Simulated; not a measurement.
**BaO (Fm-3m): from the cell to its phonons**

Wanted: phonon frequencies of BaO (Fm-3m) and what follows from them.

Calculated with an electronic-structure code; DFT PBE, scalar-relativistic, plane waves, PAW.

The database entry behind the starting cell differs from later determinations by our own check (0.1 to 0.3 % short, probably kX units), so it need not match the best structure at ambient conditions.

## 1. Starting point

The structure is cubic, space group Fm-3m (No. 225). Conventional cell: a = 5.523 Å, b = 5.523 Å, c = 5.523 Å, α = 90.00°, β = 90.00°, γ = 90.00°. Nearest to Ba lie 6 O at 2.76 Å. Nearest to O lie 6 Ba at 2.76 Å. Farther neighbours and most contacts between anions are not listed.

## 2. Bringing the structure to rest

The cell and atoms are relaxed, since residual forces and stress would shift the frequencies.

The input, input.yaml:

```yaml
crystal:
  lattice:
    - [0.0, 2.7615, 2.7615]
    - [2.7615, 0.0, 2.7615]
    - [2.7615, 2.7615, 0.0]
  atoms:
    - { symbol: Ba, position: [0.0, 0.0, 0.0] }
    - { symbol: O, position: [0.5, 0.5, 0.5] }
kpoints:
  mp_grid: { grid: [8, 8, 8] }
hamiltonian:
  xc: pbe
scf:
  occupations: { method: gaussian, width: 0.02 }
output:
  forces: true
  stress: true
  eigenvalues: true
relax:
  adjacent_minimum: "off"
  f_tol: 0.005
  max_steps: 80
  cell: { stress_tol: 0.05 }
```

Launch:

```console
> dft run input.yaml --threads 4 --pin off --max-ram 7168MiB --backend cpu --events-out ev --progress --plain --runs-dir out
```

Numbers of over 12 decimals in the logs are rounded to 6 here.

The program printed:

```text
Engine: dft, aarch64-unknown-linux-gnu
Pseudopotentials: kind: paw
Pseudopotential: Ba, paw, valence charge 10, recommended cutoff 420 eV (normal), Ba.paw
Pseudopotential: O, paw, valence charge 6, recommended cutoff 420 eV (normal), O.paw
Functional definition: PBE
  parameter kappa = 0.804
  parameter beta = 0.066725
  exchange = pbe_x(kappa = kappa, mu = beta*pi^2/3)
  correlation = pbe_c(beta = beta)
Crystal: 2 atoms, lattice volume = 42.118 Å³
Basis set: ecut = 420 eV, 869 PW (Γ), exchange–correlation on 54×54×54 points (8 copies of the dense FFT grid, shifted against one another)
Bands: 12, of which v1, the nominal top of the filled ones, is band 8 counted from 1 (7 counted from 0)
Symmetry: 48 space group operations
Space group: Fm-3m (ITA 225), of the structure as read, at distance tolerance 3.5e-5 Å
k-points: 29 of 512
Non-local potential: Ba, projectors of the file, l = 0: 3, l = 1: 2, l = 2: 2, l = 3: 2
Non-local potential: O, projectors of the file, l = 0: 2, l = 1: 2, l = 2: 1
PAW form: soft (Blöchl's): semilocal exchange-correlation on the pseudo side does not see the compensation charge
PAW one-centre angular grid: Ba, 194 points (default); XC on 64 Gauss nodes
PAW one-centre angular grid: O, 110 points (default); XC on 64 Gauss nodes
Initial density: superposition of atomic densities (neutral atoms: chi_scale 0, normalization atom), corrected by the library's trained network
Initial wavefunctions: pseudopotential atomic-orbital guess
Functional: x = pbe(κ = 0.804, μ = 0.219515), c = pbe(β = 0.066725)
SCF iter   1: F=—  HF=-6519.538881 eV  |F-HF|=—  |Δ(HF+E_count)|=         —  Δρ=5.57e-4  dr2=4.19e-5  ethr=1.77e-3  ⟨swp⟩=8.7  Hψ=2890  notcnv=0
preconditioner: auto → none  [insulator: Δε(μ)=1.995 eV  Ē_g=13.305 eV  σ=0.020 eV  W_gap=1.00  n_scr=14 (ndim 8)  ℏωp=21.4 eV  f_vac=0.000  D(μ)=0.00/eV (n_scr^D=0)  ε∞_Penn≈3.6]
SCF iter   2: F=—  HF=-6519.539174 eV  |F-HF|=—  |Δ(HF+E_count)|=   2.93e-4  Δρ=9.72e-4  dr2=4.85e-4  ethr=2.62e-7  ⟨swp⟩=2.6  Hψ=965  notcnv=0
SCF iter   3: F=—  HF=-6519.539151 eV  |F-HF|=—  |Δ(HF+E_count)|=   2.30e-5  Δρ=5.09e-4  dr2=1.42e-4  ethr=2.62e-7  ⟨swp⟩=2.0  Hψ=475  notcnv=0
SCF iter   4: F=—  HF=-6519.539189 eV  |F-HF|=—  |Δ(HF+E_count)|=   3.86e-5  Δρ=2.16e-4  dr2=2.18e-5  ethr=2.62e-7  ⟨swp⟩=2.0  Hψ=555  notcnv=0
SCF iter   5: F=—  HF=-6519.539186 eV  |F-HF|=—  |Δ(HF+E_count)|=   3.24e-6  Δρ=1.10e-4  dr2=6.04e-6  ethr=1.36e-7  ⟨swp⟩=1.0  Hψ=348  notcnv=0
SCF iter   6: F=—  HF=-6519.539185 eV  |F-HF|=—  |Δ(HF+E_count)|=   1.05e-6  Δρ=3.57e-5  dr2=6.45e-7  ethr=3.77e-8  ⟨swp⟩=1.9  Hψ=394  notcnv=0
SCF iter   7: F=-6519.539185 eV  HF=-6519.539185 eV  |F-HF|=6.73e-8  |Δ(HF+E_count)|=   9.86e-8  Δρ=1.22e-5  dr2=7.65e-8  ethr=6.25e-10  ⟨swp⟩=3.2  Hψ=1317  notcnv=0
SCF 1 converged in 7 iterations: F = -6519.539185 eV  dr2 = 7.65e-8
  greatest PAW one-centre occupation: 0.955 electrons in one spin orbital (limit 2), on the Ba atom at site 0 (counted from 0), in its partial waves of l = 0
relax step   1: F+E_penalty+E_count = -6519.53918494 eV  Δ(F+E_penalty+E_count) = +0.000e0 eV  max|allowed force component| = 1.714e-29 eV/Å  Δτ_max = 0.0000 Å  P = +2.014 GPa  Ω = 42.118 Å³  (7 SCF iters, dr2 threshold 1.00e-7 eV, accepted)
Crystal: 2 atoms, lattice volume = 45.507 Å³
Basis set: ecut = 420 eV, 893 PW (Γ), exchange–correlation on 54×54×54 points (8 copies of the dense FFT grid, shifted against one another)
Initial density: handed on by an earlier stage of this run
Initial wavefunctions: those handed on with the density
iter 1 solved again at ethr=7.14e-6 eV; its pass at ethr=3.10e-3 eV (dr2=1.14e-3 eV) is discarded
SCF iter   1: F=—  HF=-6519.513070 eV  |F-HF|=—  |Δ(HF+E_count)|=         —  Δρ=2.36e-3  dr2=1.17e-3  ethr=7.14e-6  ⟨swp⟩=2.4  Hψ=3641  notcnv=0
preconditioner: auto → none  [insulator: Δε(μ)=2.265 eV  Ē_g=13.063 eV  σ=0.020 eV  W_gap=1.00  n_scr=14 (ndim 8)  ℏωp=20.6 eV  f_vac=0.011  D(μ)=0.00/eV (n_scr^D=0)  ε∞_Penn≈3.5]
SCF iter   2: F=—  HF=-6519.514428 eV  |F-HF|=—  |Δ(HF+E_count)|=   1.36e-3  Δρ=1.18e-3  dr2=4.62e-4  ethr=7.14e-6  ⟨swp⟩=2.8  Hψ=655  notcnv=0
SCF iter   3: F=—  HF=-6519.514995 eV  |F-HF|=—  |Δ(HF+E_count)|=   5.67e-4  Δρ=1.26e-3  dr2=6.89e-4  ethr=2.89e-6  ⟨swp⟩=2.7  Hψ=641  notcnv=0
SCF iter   4: F=—  HF=-6519.515050 eV  |F-HF|=—  |Δ(HF+E_count)|=   5.53e-5  Δρ=1.17e-4  dr2=5.63e-6  ethr=2.89e-6  ⟨swp⟩=2.3  Hψ=582  notcnv=0
SCF iter   5: F=—  HF=-6519.515053 eV  |F-HF|=—  |Δ(HF+E_count)|=   2.63e-6  Δρ=1.47e-5  dr2=1.19e-7  ethr=3.52e-8  ⟨swp⟩=2.1  Hψ=544  notcnv=0
SCF iter   6: F=-6519.515053 eV  HF=-6519.515053 eV  |F-HF|=1.77e-9  |Δ(HF+E_count)|=   6.44e-8  Δρ=2.04e-6  dr2=1.31e-9  ethr=7.41e-10  ⟨swp⟩=5.0  Hψ=2092  notcnv=0
SCF 2 converged in 6 iterations: F = -6519.515053 eV  dr2 = 1.31e-9
relax step   2: F+E_penalty+E_count = -6519.51505309 eV  Δ(F+E_penalty+E_count) = +2.413e-2 eV  max|allowed force component| = 9.433e-30 eV/Å  Δτ_max = 0.0000 Å  P = -3.403 GPa  Ω = 45.507 Å³  energy of the carried Pulay correction = -5.739e-3 eV  (6 SCF iters, dr2 threshold 2.00e-7 eV, rejected (line search))
Crystal: 2 atoms, lattice volume = 43.317 Å³
iter 1 solved again at ethr=2.37e-6 eV; its pass at ethr=3.10e-3 eV (dr2=3.79e-4 eV) is discarded
SCF iter   1: F=—  HF=-6519.543268 eV  |F-HF|=—  |Δ(HF+E_count)|=         —  Δρ=1.45e-3  dr2=4.04e-4  ethr=2.37e-6  ⟨swp⟩=2.3  Hψ=3477  notcnv=0
preconditioner: auto → none  [insulator: Δε(μ)=2.089 eV  Ē_g=13.204 eV  σ=0.020 eV  W_gap=1.00  n_scr=14 (ndim 8)  ℏωp=21.1 eV  f_vac=0.000  D(μ)=0.00/eV (n_scr^D=0)  ε∞_Penn≈3.6]
SCF iter   2: F=—  HF=-6519.543680 eV  |F-HF|=—  |Δ(HF+E_count)|=   4.12e-4  Δρ=7.17e-4  dr2=1.18e-4  ethr=2.37e-6  ⟨swp⟩=2.4  Hψ=547  notcnv=0
SCF iter   3: F=—  HF=-6519.543897 eV  |F-HF|=—  |Δ(HF+E_count)|=   2.17e-4  Δρ=4.71e-5  dr2=1.18e-6  ethr=7.38e-7  ⟨swp⟩=2.0  Hψ=643  notcnv=0
SCF iter   4: F=—  HF=-6519.543896 eV  |F-HF|=—  |Δ(HF+E_count)|=   5.03e-7  Δρ=5.27e-6  dr2=1.48e-8  ethr=7.39e-9  ⟨swp⟩=2.0  Hψ=557  notcnv=0
SCF iter   5: F=—  HF=-6519.543896 eV  |F-HF|=—  |Δ(HF+E_count)|=   3.26e-9  Δρ=1.80e-6  dr2=1.43e-9  ethr=9.26e-11  ⟨swp⟩=2.0  Hψ=578  notcnv=0
SCF iter   6: F=—  HF=-6519.543896 eV  |F-HF|=—  |Δ(HF+E_count)|=  1.08e-10  Δρ=3.55e-7  dr2=2.44e-11  ethr=8.93e-12  ⟨swp⟩=2.1  Hψ=458  notcnv=0
SCF iter   7: F=-6519.543896 eV  HF=-6519.543896 eV  |F-HF|=1.82e-12  |Δ(HF+E_count)|=  1.36e-10  Δρ=5.31e-8  dr2=9.57e-13  ethr=1.00e-12  ⟨swp⟩=6.3  Hψ=1649  notcnv=0
SCF 3 converged in 7 iterations: F = -6519.543896 eV  dr2 = 9.57e-13
relax step   3: F+E_penalty+E_count = -6519.54389644 eV  Δ(F+E_penalty+E_count) = -4.711e-3 eV  max|allowed force component| = 1.338e-29 eV/Å  Δτ_max = 0.0000 Å  P = -0.149 GPa  Ω = 43.317 Å³  energy of the carried Pulay correction = -2.083e-3 eV  (7 SCF iters, accepted)
[...]
relax step   4: F+E_penalty+E_count = -6519.54408232 eV  Δ(F+E_penalty+E_count) = -1.859e-4 eV  max|allowed force component| = 9.926e-30 eV/Å  Δτ_max = 0.0000 Å  P = -0.006 GPa  Ω = 43.233 Å³  energy of the carried Pulay correction = -1.938e-3 eV  (6 SCF iters, dr2 threshold 5.52e-8 eV, accepted)
[...]
relax step   5: F+E_penalty+E_count = -6519.54638146 eV  Δ(F+E_penalty+E_count) = -2.299e-3 eV  max|allowed force component| = 8.562e-30 eV/Å  Δτ_max = 0.0000 Å  P = +0.087 GPa  Ω = 43.233 Å³  stress off target by 8.66e-2 GPa  SCF on the basis re-selected at this cell (its energy is not comparable with the rows above)  (6 SCF iters)
[...]
relax step   6: F+E_penalty+E_count = -6519.54630991 eV  Δ(F+E_penalty+E_count) = +7.155e-5 eV  max|allowed force component| = 1.014e-29 eV/Å  Δτ_max = 0.0000 Å  P = +0.005 GPa  Ω = 43.282 Å³  energy of the carried Pulay correction = -8.581e-5 eV  (6 SCF iters, dr2 threshold 1.88e-8 eV, accepted)
iter 1 solved again at ethr=7.90e-6 eV; its pass at ethr=3.10e-3 eV (dr2=1.26e-3 eV) is discarded
SCF iter   1: F=—  HF=-6519.546326 eV  |F-HF|=—  |Δ(HF+E_count)|=         —  Δρ=8.36e-6  dr2=3.61e-8  ethr=7.90e-6  ⟨swp⟩=2.3  Hψ=3532  notcnv=0
eigensolver tolerance schedule: the retry pair's looser diagonalisation over-reported the residual by 34965.65 of it (diagonalisation noise at an unbounded share of the residual, at the tolerance the schedule requests for it); recorded, not acted on — ethr = c·dr2/N_el stays at c = 1.0e-1
SCF iter   2: F=—  HF=-6519.546325 eV  |F-HF|=—  |Δ(HF+E_count)|=   7.54e-7  Δρ=7.78e-6  dr2=3.08e-8  ethr=2.26e-10  ⟨swp⟩=3.4  Hψ=794  notcnv=0
SCF iter   3: F=—  HF=-6519.546325 eV  |F-HF|=—  |Δ(HF+E_count)|=   5.21e-9  Δρ=3.93e-6  dr2=8.27e-9  ethr=1.92e-10  ⟨swp⟩=1.0  Hψ=348  notcnv=0
SCF iter   4: F=—  HF=-6519.546325 eV  |F-HF|=—  |Δ(HF+E_count)|=   1.61e-9  Δρ=1.12e-6  dr2=6.81e-10  ethr=5.17e-11  ⟨swp⟩=2.1  Hψ=412  notcnv=0
SCF iter   5: F=—  HF=-6519.546325 eV  |F-HF|=—  |Δ(HF+E_count)|=  1.12e-10  Δρ=2.84e-7  dr2=3.16e-11  ethr=4.25e-12  ⟨swp⟩=2.5  Hψ=534  notcnv=0
SCF iter   6: F=-6519.546325 eV  HF=-6519.546325 eV  |F-HF|=1.64e-11  |Δ(HF+E_count)|=  9.09e-13  Δρ=1.87e-7  dr2=1.83e-11  ethr=1.00e-12  ⟨swp⟩=5.2  Hψ=1459  notcnv=0
SCF 7 converged in 6 iterations: F = -6519.546325 eV  dr2 = 1.83e-11
relax step   7: F+E_penalty+E_count = -6519.54632521 eV  Δ(F+E_penalty+E_count) = -1.529e-5 eV  max|allowed force component| = 1.336e-29 eV/Å  Δτ_max = 0.0000 Å  P = +0.006 GPa  Ω = 43.282 Å³  stress off target by 6.34e-3 GPa  SCF on the basis re-selected at this cell (its energy is not comparable with the rows above)  (6 SCF iters)
basis re-selected at this cell: Δ(F+E_penalty+E_count) = -1.529e-5 eV, ΔP = +0.001 GPa vs the last step (what re-selecting the basis moved, of the pressure what is left beyond the Pulay correction that the steps carried, after the strain that the cell walked since its last selection, with what the two solves' SCF thresholds leave and, on support functions, any second-order correction that the steps lacked; it is no m [...]
SCF converged after 6 iterations
Free energy (F): -6519.546325 eV
Harris-Foulkes:  -6519.546325 eV  (|F-HF|=1.64e-11)
Internal energy: -6519.546325 eV  (E = F + TS)
E sigma→0 (E₀):  -6519.546325 eV
Fermi energy:    9.386110 eV
--- Per-component energies (eV) ---
  E_band       = -18.420165
  E_kinetic    = 344.408149
  E_local      = -569.962607  (includes V_loc(G=0)·N_el)
  E_nonlocal   = 104.960355
  E_hartree    = 202.621162
  E_xc         = -243.808264
  E_vxc        = -232.286515  (∫ρ·V_xc dr)
  E_paw        = -5383.345377  (= ΣΔE_a)
  E_vpaw       = -70.784315  (= ΣTr[D̂ρ^β])
  E_aug_tail   = 0.002381  (compensation charges beyond the density's cutoff)
  E_ewald      = -974.422125
  E_smearing   = -0.000000  (= −TS)
  E_closure    = -0.000000  (closes the sum)
  Σ components = -6519.546325   (vs F -6519.546325, Δ=0.00e0)
--- Forces (eV/Å), atoms counted from 1 ---
  atom   1  Ba    -0.00000000     0.00000000     0.00000000
  atom   2  O      0.00000000    -0.00000000     0.00000000
  max |Σ_I F_I| component: 2.59e-29 eV/Å
--- Stress (GPa, compression-positive) ---
        0.006337      -0.000000      -0.000000
       -0.000000       0.006337      -0.000000
        0.000000      -0.000000       0.006337
  P = ⅓ Tr σ = 0.0063 GPa (0.063 kbar)
--- Band table (eV; the first three rows and the last of 29) ---
  k-point 0: bands = [... 4 lower, -2.0342, 7.9371, 7.9371, 7.9371, 11.8532, 13.0896, 13.0896, 13.0896]
  k-point 1: bands = [... 4 lower, -2.0517, 7.6327, 7.7657, 7.7657, 12.4725, 12.8909, 13.3461, 13.3461]
  k-point 2: bands = [... 4 lower, -2.0931, 7.0618, 7.3952, 7.3952, 12.7323, 14.0145, 14.0503, 14.0503]
  k-point 28: bands = [... 4 lower, -2.1106, 7.0589, 8.1341, 8.1341, 12.8757, 12.8757, 15.1451, 17.5658]
--- Relaxed structure (5 steps of the walk, 4 accepted, 2 SCFs on fresh bases) ---
  F+E_penalty+E_count = -6519.54632521 eV   max|allowed force component| = 1.336e-29 eV/Å   (the final SCF, on the basis selected at the relaxed cell)
  cell:  # Å, volume = 43.2825 Å³
    - [0, 2.786725, 2.786725]
    - [2.786725, 0, 2.786725]
    - [2.786725, 2.786725, 0]
  atoms:
    - { symbol: Ba, position: [0, 0, 0] }
    - { symbol: O, position: [0.5, 0.5, 0.5] }
```

It took 2.4 s on 4 threads of Arm Neoverse V2, shared host; peak memory 0.32 GiB; 7.9 s of CPU time.

The steps of the relaxation:

| step | energy less that of the first step (eV) | largest force component (eV/Å) | pressure (GPa) | volume (Å³) |
| --- | --- | --- | --- | --- |
| 1 | 0.0000 | 0.0000 | 2.01 | 42.12 |
| 2 | 0.0241 | 0.0000 | -3.40 | 45.51 |
| 3 | -0.0047 | 0.0000 | -0.15 | 43.32 |
| 4 | -0.0049 | 0.0000 | -0.01 | 43.23 |
| 5* | -0.0072 | 0.0000 | 0.09 | 43.23 |
| 6 | -0.0071 | 0.0000 | 0.01 | 43.28 |
| 7* | -0.0071 | 0.0000 | 0.01 | 43.28 |

Relaxation steps marked * repeat the geometry before them on a plane-wave basis chosen anew for their cell, so energy and pressure can jump there. Relaxation step 2 was tried and not accepted.

The run keeps the 48 symmetry operations that it works with, so distortions that break them were not tested.

| conventional cell, symmetrised | before | after | change |
| --- | --- | --- | --- |
| a (Å) | 5.523 | 5.573 | +0.9 % |
| b (Å) | 5.523 | 5.573 | +0.9 % |
| c (Å) | 5.523 | 5.573 | +0.9 % |
| volume (Å³/atom) | 21.06 | 21.64 | +2.8 % |

Final coordinates:

```xyz
2
Lattice="0.0000 2.7867 2.7867 2.7867 0.0000 2.7867 2.7867 2.7867 0.0000" Properties=species:S:1:pos:R:3 pbc="T T T"
Ba    0.0000    0.0000    0.0000
O     2.7867    2.7867    2.7867
```

This step gave:

- pressure: 0.006337 GPa
- gap on the k-mesh: 2.101 eV
- volume per atom: 21.64 Å³
- direct gap on mesh: 2.101 eV

In this step the volume went from 21.06 to 21.64 Å³/atom.

## 3. Relaxing to small forces for the phonons

Phonons need a cell at rest on their own settings, so the relaxation is repeated with tight tolerances on forces and stress, using the mesh and the filling of the phonon run that follows.

The input, input.yaml:

```yaml
crystal:
  lattice:
    - [0.0, 2.7867247204, 2.7867247204]
    - [2.7867247204, 0.0, 2.7867247204]
    - [2.7867247204, 2.7867247204, 0.0]
  atoms:
    - { symbol: Ba, position: [0.0, 0.0, 0.0] }
    - { symbol: O, position: [0.5, 0.5, 0.5] }
kpoints:
  mp_grid: { grid: [8, 8, 8] }
hamiltonian:
  xc: pbe
scf:
  occupations: { method: fixed }
output:
  forces: true
  stress: true
  eigenvalues: true
  write_density: true
  write_potential: true
  elf: true
  volumetric_format: npy
relax:
  adjacent_minimum: "off"
  f_tol: 0.001
  max_steps: 60
  cell: { stress_tol: 0.01 }
```

The program printed:

```text
[...]
Crystal: 2 atoms, lattice volume = 43.282 Å³
Basis set: ecut = 420 eV, 869 PW (Γ), exchange–correlation on 54×54×54 points (8 copies of the dense FFT grid, shifted against one another)
Bands: 12, of which v1, the nominal top of the filled ones, is band 8 counted from 1 (7 counted from 0)
Symmetry: 48 space group operations
[...]
k-points: 29 of 512
[...]
k-point 28: bands = [... 4 lower, -2.1106, 7.0589, 8.1341, 8.1341, 12.8757, 12.8757, 15.1451, 17.5658]
--- Relaxed structure (1 steps of the walk, 1 accepted, 1 SCFs on fresh bases) ---
[...]
cell:  # Å, volume = 43.2825 Å³
    - [0.0, 2.7867247204, 2.7867247204]
    - [2.7867247204, 0.0, 2.7867247204]
    - [2.7867247204, 2.7867247204, 0.0]
  atoms:
    - { symbol: Ba, position: [0.0, 0.0, 0.0] }
    - { symbol: O, position: [0.5, 0.5, 0.5] }
[key lines of the parts left out:]
SCF converged after 8 iterations
Free energy (F): -6519.546325 eV
Fermi energy:    8.335784 eV
P = ⅓ Tr σ = 0.0063 GPa (0.063 kbar)
```

Run time: 0.89 s. Hardware: 4 threads; peak memory 0.31 GiB.

Little changed from the start: no atom moved by 0.005 Å and no cell edge by 0.1 %.

Numbers from this step:

| Property | Result |
| --- | --- |
| pressure | 0.006323 GPa |

Valence density in the ac plane of the conventional cell at fractional y = 0.000, with atoms of Ba and O within 0.2 Å of it. It is the smooth field of the valence electrons, not physical close to the nuclei.

Values in e/Å³, 15 rows by 15 columns, each cell a mean:
```
0.7 1.2 1.0 0.3 0.2 0.6 2.7 5.5 4.1 1.2 0.3 0.2 0.7 1.3 0.9
1.3 1.2 0.6 0.2 0.1 0.3 0.9 1.7 1.3 0.5 0.2 0.1 0.4 1.0 1.3
0.7 0.5 0.3 0.1 0.1 0.1 0.3 0.4 0.3 0.2 0.1 0.1 0.2 0.4 0.7
0.2 0.2 0.1 0.1 0.1 0.1 0.2 0.2 0.2 0.1 0.1 0.0 0.1 0.1 0.2
0.3 0.2 0.1 0.1 0.1 0.2 0.5 0.7 0.6 0.4 0.1 0.1 0.1 0.2 0.3
1.5 0.8 0.3 0.1 0.2 0.7 1.2 1.3 1.3 0.9 0.4 0.1 0.2 0.5 1.2
5.2 2.4 0.6 0.2 0.4 1.0 1.2 0.7 1.0 1.3 0.6 0.2 0.3 1.3 4.1
6.7 3.2 0.7 0.2 0.4 1.1 1.1 0.4 0.7 1.3 0.7 0.2 0.4 1.7 5.5
3.4 1.6 0.4 0.2 0.3 0.9 1.3 1.1 1.2 1.2 0.5 0.2 0.3 0.9 2.7
0.7 0.4 0.2 0.1 0.2 0.4 0.9 1.1 1.0 0.7 0.2 0.1 0.1 0.3 0.6
0.2 0.2 0.1 0.1 0.1 0.2 0.3 0.4 0.4 0.2 0.1 0.1 0.1 0.1 0.2
0.4 0.3 0.1 0.1 0.1 0.1 0.2 0.2 0.2 0.1 0.1 0.1 0.1 0.2 0.3
1.1 0.8 0.4 0.1 0.1 0.2 0.4 0.7 0.6 0.3 0.1 0.1 0.3 0.6 1.0
1.1 1.3 0.8 0.3 0.2 0.4 1.6 3.2 2.4 0.8 0.2 0.2 0.5 1.2 1.2
0.4 1.1 1.1 0.4 0.2 0.7 3.4 6.7 5.2 1.5 0.3 0.2 0.7 1.3 0.7
```
Columns run along a (5.6 Å), rows up along c (5.6 Å), edges of the conventional cell, whose origin can differ from the input's. Atoms in or near the plane, at fractional coordinates: Ba at (0.00, 0.00), Ba at (0.50, 0.50), O at (0.50, 0.00), O at (0.00, 0.50).

Electrostatic potential energy in the ac plane of the conventional cell at fractional y = 0.000, with atoms of Ba and O within 0.2 Å of it. With pseudopotentials it is smooth inside the atoms' cores, unlike the true potential.

Values in eV, 15 rows by 15 columns, each cell a mean:
```
-34 -29 -17   2  11  10 -16 -32 -26   1  12   7  -8 -25 -33
-27 -21  -7   6  11  13   6  -5   0  12  12   9   0 -16 -25
 -9  -4   4   9  11  12  12  12  12  12  12  10   6   0  -8
  7   8   9  10  10  10   8   7   8   9  10  10  10   9   7
 12  12  12  11   8   4  -3  -8  -6   1   7  10  12  12  12
 -3   8  13  11   5  -7 -21 -26 -24 -14   1   9  12  12   1
-31 -13  10  10   2 -17 -30 -34 -32 -24  -6   8  12   0 -26
-35 -20   9  10   0 -19 -31 -35 -34 -26  -8   7  12  -5 -32
-21  -4  12  11   3 -14 -27 -31 -30 -21  -3   8  12   6 -16
  8  12  13  11   7  -2 -14 -19 -17  -7   4  10  12  13  10
 11  11  11  11   9   7   3   0   2   5   8  10  11  11  11
  1   4   7  10  11  11  11  10  10  11  11  10   9   6   2
-18 -12  -1   7  11  13  12   9  10  13  12   9   4  -7 -17
-31 -26 -12   4  11  12  -4 -20 -13   8  12   8  -4 -21 -29
-35 -31 -18   1  11   8 -21 -35 -31  -3  12   7  -9 -27 -34
```
Columns run along a (5.6 Å; values clipped at the 3rd and 97th percentile), rows up along c (5.6 Å), edges of the conventional cell, whose origin can differ from the input's. Atoms in or near the plane, at fractional coordinates: Ba at (0.00, 0.00), Ba at (0.50, 0.50), O at (0.50, 0.00), O at (0.00, 0.50).

ELF in the ac plane of the conventional cell at fractional y = 0.000, with atoms of Ba and O within 0.2 Å of it. It is the smooth field of the valence electrons, not physical close to the nuclei.

Ten even steps from '0' (0.03) to '9' (0.84), each cell a mean:
```
169427978942893
899316899731699
874102454310368
210000122100012
442014788620134
985139989961379
797259614982498
597259401882597
996149846971489
874127999940267
211002455310012
542001122100134
997214677520499
589417999841796
059528957942881
```
Columns run along a (5.6 Å), rows up along c (5.6 Å), edges of the conventional cell, whose origin can differ from the input's. Atoms in or near the plane, at fractional coordinates: Ba at (0.00, 0.00), Ba at (0.50, 0.50), O at (0.50, 0.00), O at (0.00, 0.50).

The forces vanish by symmetry and the pressure is 0.006 GPa, within the tolerances set. The cell now holds 21.64 Å³/atom.

[end of part 1 of 2]

[Logs are printed without paths, hosts, clocks, repeated set-up lines and the standing remarks that a program may print on its own settings, such as how far it seeks lower states.]

[Hosts, paths, dates, database ids (printed as entryN), source tags and the programs' standing remarks are cut or masked in the printed files.]
